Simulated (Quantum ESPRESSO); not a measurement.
# CsFeO2 (Fd-3m): the Fe K absorption edge, part 3 of 3

What does one-electron theory with a core hole give for the Fe K edge of CsFeO2 (Fd-3m)?

Quantum ESPRESSO 7.5; X-ray absorption near-edge structure, plane-wave PAW LDA+U, one-electron final states by a Lanczos continued fraction.

So far. Step 7 (Spectrum with FCH, Fe atom 3): Main maxima below 30 eV (height): 1.1 eV (0.35), 15.4 eV (2.20), 19.1 eV (1.66) and 28.6 eV (2.02). A K edge sees empty p states. The first eV above the zero hold little dipole weight, as the lowest empty bands are of d character; the main edge, of 4p character, rises through 0.6 near 9 eV above the zero.

## 10. Cell with FCH, Fe atom 3

Level of this step: plane-wave PAW DFT, LDA+U, scalar-relativistic, self-consistent field (Quantum ESPRESSO).

A test of how far the result depends on this setting.

Changed against the first core-hole run: cutoff (Ry) to 35 and density cutoff (Ry) to 250.

Input file scf.in:

```
&control
   calculation='scf', prefix='x', pseudo_dir='../pp', outdir='tmp', tprnfor=.true.
/
&system
   ibrav=0, nat=8, ntyp=4, nbnd=35
   ecutwfc=35, ecutrho=250
   occupations='smearing', smearing='gaussian', degauss=0.003
   tot_charge=1
   nspin=2
   starting_magnetization(2)=0.44
   starting_magnetization(3)=-0.50
/
&electrons
   conv_thr=8.0e-08, electron_maxstep=120
   mixing_beta=0.3, mixing_mode='local-TF'
/
ATOMIC_SPECIES
Cs 1.0 Cs.lda-spn-kjpaw.UPF
Fe0 1.0 Fe.lda-n-kjpaw-1sch.UPF
Fe2 1.0 Fe.lda-n-kjpaw.UPF
O 1.0 O.lda-n-kjpaw.UPF
CELL_PARAMETERS angstrom
  0.00000000 4.30062518 4.30062518
  4.30062518 0.00000000 4.30062518
  4.30062518 4.30062518 0.00000000
ATOMIC_POSITIONS crystal
Cs   0.50000000 0.50000000 0.50000000
Cs   0.75000000 0.75000000 0.75000000
Fe0  0.00000000 0.00000000 0.00000000
Fe2  0.25000000 0.25000000 0.25000000
O    0.12500000 0.12500000 0.12500000
O    0.12500000 0.12500000 0.62500000
O    0.12500000 0.62500000 0.12500000
O    0.62500000 0.12500000 0.12500000
K_POINTS automatic
4 4 4 0 0 0
HUBBARD (ortho-atomic)
U Fe0-3d 5.3
U Fe2-3d 5.3
```

Started as:

```
> OMP_NUM_THREADS=1 mpirun --oversubscribe --bind-to none -np 4 pw.x -nk 4 -in scf.in > scf.out
```

Output:

```text
     [... banner and references ...]
[banner, memory and clock lines left out]
using ibrav=0 with symmetry is DISCOURAGED, use correct ibrav instead

     G-vector sticks info

     bravais-lattice index     =            0
     lattice parameter (alat)  =      11.4933  a.u.
     unit-cell volume          =    1073.5478 (a.u.)^3
     number of atoms/cell      =            8
     number of atomic types    =            4
[...]
atom    2 type  1   force =     0.00000000    0.00000000    0.00000000
     atom    3 type  2   force =    -0.00000000    0.00000000    0.00000000
[...]
atom    7 type  4   force =     0.01617081   -0.01617081    0.01617081
     atom    8 type  4   force =    -0.01617081    0.01617081    0.01617081

     Total force =     0.056017     Total SCF correction =     0.000116

     XML data file, charge density, pseudopotentials, collected wavefunctions
[key lines of the parts left out:]
!    total energy              =   -1244.34108641 Ry
total magnetization       =     0.00 Bohr mag/cell
the Fermi energy is     4.7849 ev
convergence has been achieved in  26 iterations
```

Run time: 88 s. Hardware: 4 MPI ranks of Arm Neoverse V1, shared host; peak memory 0.33 GiB; 5.9 min of CPU time.

## 11. Spectrum with FCH, Fe atom 3

Changed against the first core-hole run: cutoff (Ry) to 35 and density cutoff (Ry) to 250.

Input file xspectra.in:

```
&input_xspectra
   calculation='xanes_dipole', edge='K'
   prefix='x', outdir='tmp', xiabs=2, xe0=4.7886
   xonly_plot=.false., x_save_file='xanes.sav'
   xniter=3000, xcheck_conv=20, xerror=0.005
   xcoordcrys=.false., xepsilon(1)=1, xepsilon(2)=0, xepsilon(3)=0
/
&plot
   xnepoint=413, xemin=-10, xemax=45, terminator=.true., cut_occ_states=.true.
   xgamma=0.4
/
&pseudos
   filecore='../Fe.wfc'
/
&cut_occ
   cut_desmooth=0.1, cut_stepl=0.05, cut_stepu=0.05, cut_ierror=1e-5
/
4 4 4 0 0 0
```

Started as:

```
> OMP_NUM_THREADS=1 mpirun --oversubscribe --bind-to none -np 4 xspectra.x -nk 4 -in xspectra.in > xspectra.out
```

Output:

```text
     [... banner and references ...]
Reading input_file

     calculation: xanes_dipole

     xepsilon  [cartesian coordinates]:   1.000000   0.000000   0.000000

     xonly_plot: FALSE
        => complete calculation: Lanczos + spectrum plot

     filecore (core-wavefunction file): ../Fe.wfc

     main plot parameters:
        cut_occ_states: TRUE
        gamma_mode:  constant
        -> using xgamma [eV]:  0.40
        xemin [eV]: -10.00
        xemax [eV]:  45.00
        xnepoint:  413
        xe0 [eV]:   4.788600 (energy zero read in input file)

[...]
Results of STEP 1 successfully written in x_save_file
     x_save_file name:
     ->  xanes.sav
     x_save_file version:  2

     ... End STEP 1 ...

     ... Begin STEP 2 ...

     The spectrum is calculated using the following parameters:
        xe0 [eV]:    4.7886
        the occupied states are elimintate from the spectrum
        xemin [eV]: -10.00
        xemax [eV]:  45.00
        xnepoint:  413
        constant broadening parameter [eV]:    0.400
        Core level energy [eV]:  -7112.
         (from electron binding energy of neutral atoms in X-ray data booklet)

     Cross-section successfully written in xanes.dat

     ... End STEP 2 ...

                                END JOB XSpectra
```

Run time: 72 s. Hardware: 4 MPI ranks; peak memory 0.26 GiB.

These settings depart from the first run's and aren't meant as converged.

The scaled spectrum changes by 0 % r.m.s. The highest intensity below 24 eV stays at 15.4 eV.

| E (eV) | first run | this run |
| --- | --- | --- |
| -2.0 | 0.07 | 0.07 |
| -0.5 | 0.12 | 0.12 |
| 1.0 | 0.34 | 0.35 |
| 2.5 | 0.26 | 0.26 |
| 4.0 | 0.20 | 0.20 |
| 5.5 | 0.27 | 0.27 |
| 7.0 | 0.39 | 0.39 |
| 8.5 | 0.61 | 0.61 |
| 10.0 | 0.92 | 0.92 |
| 11.5 | 1.19 | 1.19 |
| 13.0 | 1.43 | 1.43 |
| 14.5 | 2.09 | 2.09 |
| 16.0 | 2.11 | 2.12 |
| 17.5 | 1.63 | 1.63 |
| 19.0 | 1.66 | 1.66 |
| 20.5 | 1.57 | 1.57 |
| 22.0 | 1.43 | 1.43 |
| 23.5 | 1.51 | 1.50 |
| 25.0 | 1.67 | 1.66 |
| 26.5 | 1.87 | 1.87 |
| 28.0 | 2.00 | 2.01 |
| 29.5 | 1.98 | 1.98 |
| 31.0 | 1.88 | 1.88 |

## 12. With and without the hole

Both curves are counted from their own zero, so only the shift of weight within the empty states shows.

| E (eV) | no hole | FCH |
| --- | --- | --- |
| -2.0 | 0.08 | 0.07 |
| -1.0 | 0.13 | 0.09 |
| 0.0 | 0.36 | 0.16 |
| 1.0 | 0.36 | 0.34 |
| 2.0 | 0.22 | 0.29 |
| 3.0 | 0.20 | 0.20 |
| 4.0 | 0.26 | 0.20 |
| 5.0 | 0.35 | 0.26 |
| 6.0 | 0.44 | 0.29 |
| 7.0 | 0.60 | 0.39 |
| 8.0 | 0.83 | 0.53 |
| 9.0 | 0.88 | 0.68 |
| 10.0 | 1.04 | 0.92 |
| 11.0 | 1.48 | 1.17 |
| 12.0 | 1.88 | 1.22 |
| 13.0 | 1.87 | 1.43 |
| 14.0 | 1.55 | 1.91 |
| 15.0 | 1.41 | 2.18 |
| 16.0 | 1.49 | 2.11 |
| 17.0 | 1.51 | 1.75 |
| 18.0 | 1.42 | 1.59 |
| 19.0 | 1.31 | 1.66 |
| 20.0 | 1.31 | 1.61 |
| 21.0 | 1.39 | 1.51 |
| 22.0 | 1.47 | 1.43 |
| 23.0 | 1.57 | 1.47 |
| 24.0 | 1.65 | 1.56 |
| 25.0 | 1.70 | 1.67 |
| 26.0 | 1.73 | 1.81 |
| 27.0 | 1.75 | 1.92 |
| 28.0 | 1.75 | 2.00 |
| 29.0 | 1.71 | 2.01 |
| 30.0 | 1.55 | 1.95 |
| 31.0 | 1.43 | 1.88 |
| 32.0 | 1.35 | 1.74 |

With each curve scaled to its own mean, the area from −2 to 6 eV with the hole is 1.7 against 2.2, and the centre of weight from −1 to 20 eV moves by +0.9 eV (first and strongest maxima below 20 eV: 0.5 eV (0.48), 12.5 eV (1.94) and 16.5 eV (1.53) without the hole, 1.1 eV (0.35), 15.4 eV (2.20) and 19.1 eV (1.66) with it): the weight at the onset falls. The hole also narrows the gap from 3.3 to 1.3 eV by pulling down the level that sets the zero, so features seem to sit higher above it.

## 13. Runs not followed above

These runs aren't followed: redraws of a spectrum that repeat one shown, runs with a planted fault or a state judged unsound, or a program's part that gave no sound spectrum.

| program | step | status | elapsed |
| --- | --- | --- | --- |
| Quantum ESPRESSO | no core hole, redrawn | converged | 2.2 s |
| Quantum ESPRESSO | spectrum with FCH, redrawn | converged | 2.2 s |

## 14. Results

```json
{"absorber and edge": "Fe K, atom 3 of the ground-state input (counted from 1)", "surroundings": "4 O at 1.86 Å (tetrahedral, site symmetry -43m)", "highest intensity below 24 eV": "15.4 eV above the zero, height 2.20", "photon energy of the zero, with the added terms": "7095.3 eV (raw 7122.0 eV; LDA puts this hole about 16 eV below PBE, itself good to a few eV)"}
```

What this shows: The Fe K edge of atom 3, with 4 O at 1.86 Å (tetrahedral, site symmetry -43m), has its highest intensity of the first 24 eV at 15.4 eV above the zero, near 7111 eV in photon energy (LDA puts this hole about 16 eV below PBE, itself good to a few eV), 2.2 times the mean level of the first 20 eV (Lorentzian half width 0.62 eV up to 4 eV, rising linearly to 1.75 eV at 25 eV (not a setting of the program: the run's 0.4 eV curve was folded afterwards with a further Lorentzian)). With each curve scaled to its own mean, the area from −2 to 6 eV with the hole is 1.7 against 2.2, and the centre of weight from −1 to 20 eV moves by +0.9 eV (first and strongest maxima below 20 eV: 0.5 eV (0.48), 12.5 eV (1.94) and 16.5 eV (1.53) without the hole, 1.1 eV (0.35), 15.4 eV (2.20) and 19.1 eV (1.66) with it): the weight at the onset falls. The hole also narrows the gap from 3.3 to 1.3 eV by pulling down the level that sets the zero, so features seem to sit higher above it. The strongest dipole feature below the main edge lies at 1.1 eV (height 0.35); the site lacks an inversion centre, which allows local p–d mixing besides the mixing with the neighbours' empty states; the run doesn't separate the two. Quadrupole 1s→3d transitions, which feed the pre-edge, are not in the dipole spectrum. The spins start antiferromagnetically in a simple order, which needn't be the measured one; gap and edge can depend on it. The holes are only 6.1 Å apart, so the shape is probably not converged with cell size; no larger cell was run here. Lifetime broadening is put in by hand, and intensities beyond about 20 eV depend on it and on the partial waves. The structure is a computed Materials Project entry and may be a hypothetical form.

[Banner, clock and machine lines of the logs are left out without a mark of their own.]

[Logs are printed without paths, hosts, clocks, repeated set-up lines and the standing remarks that a program may print on its own settings, such as how far it seeks lower states.]

[Hosts, paths, dates, database ids (printed as entryN), source tags and the programs' standing remarks are cut or masked in the printed files.]

[Lists of maxima count a maximum above −3 eV only where it reaches 4 % of the highest in the window and stands out from its surroundings by 2 % of it (1.5 % where it reaches 55 %); shoulders and weaker maxima are passed over, and of the rest the first, up to two pre-edge ones and the few strongest are named.]
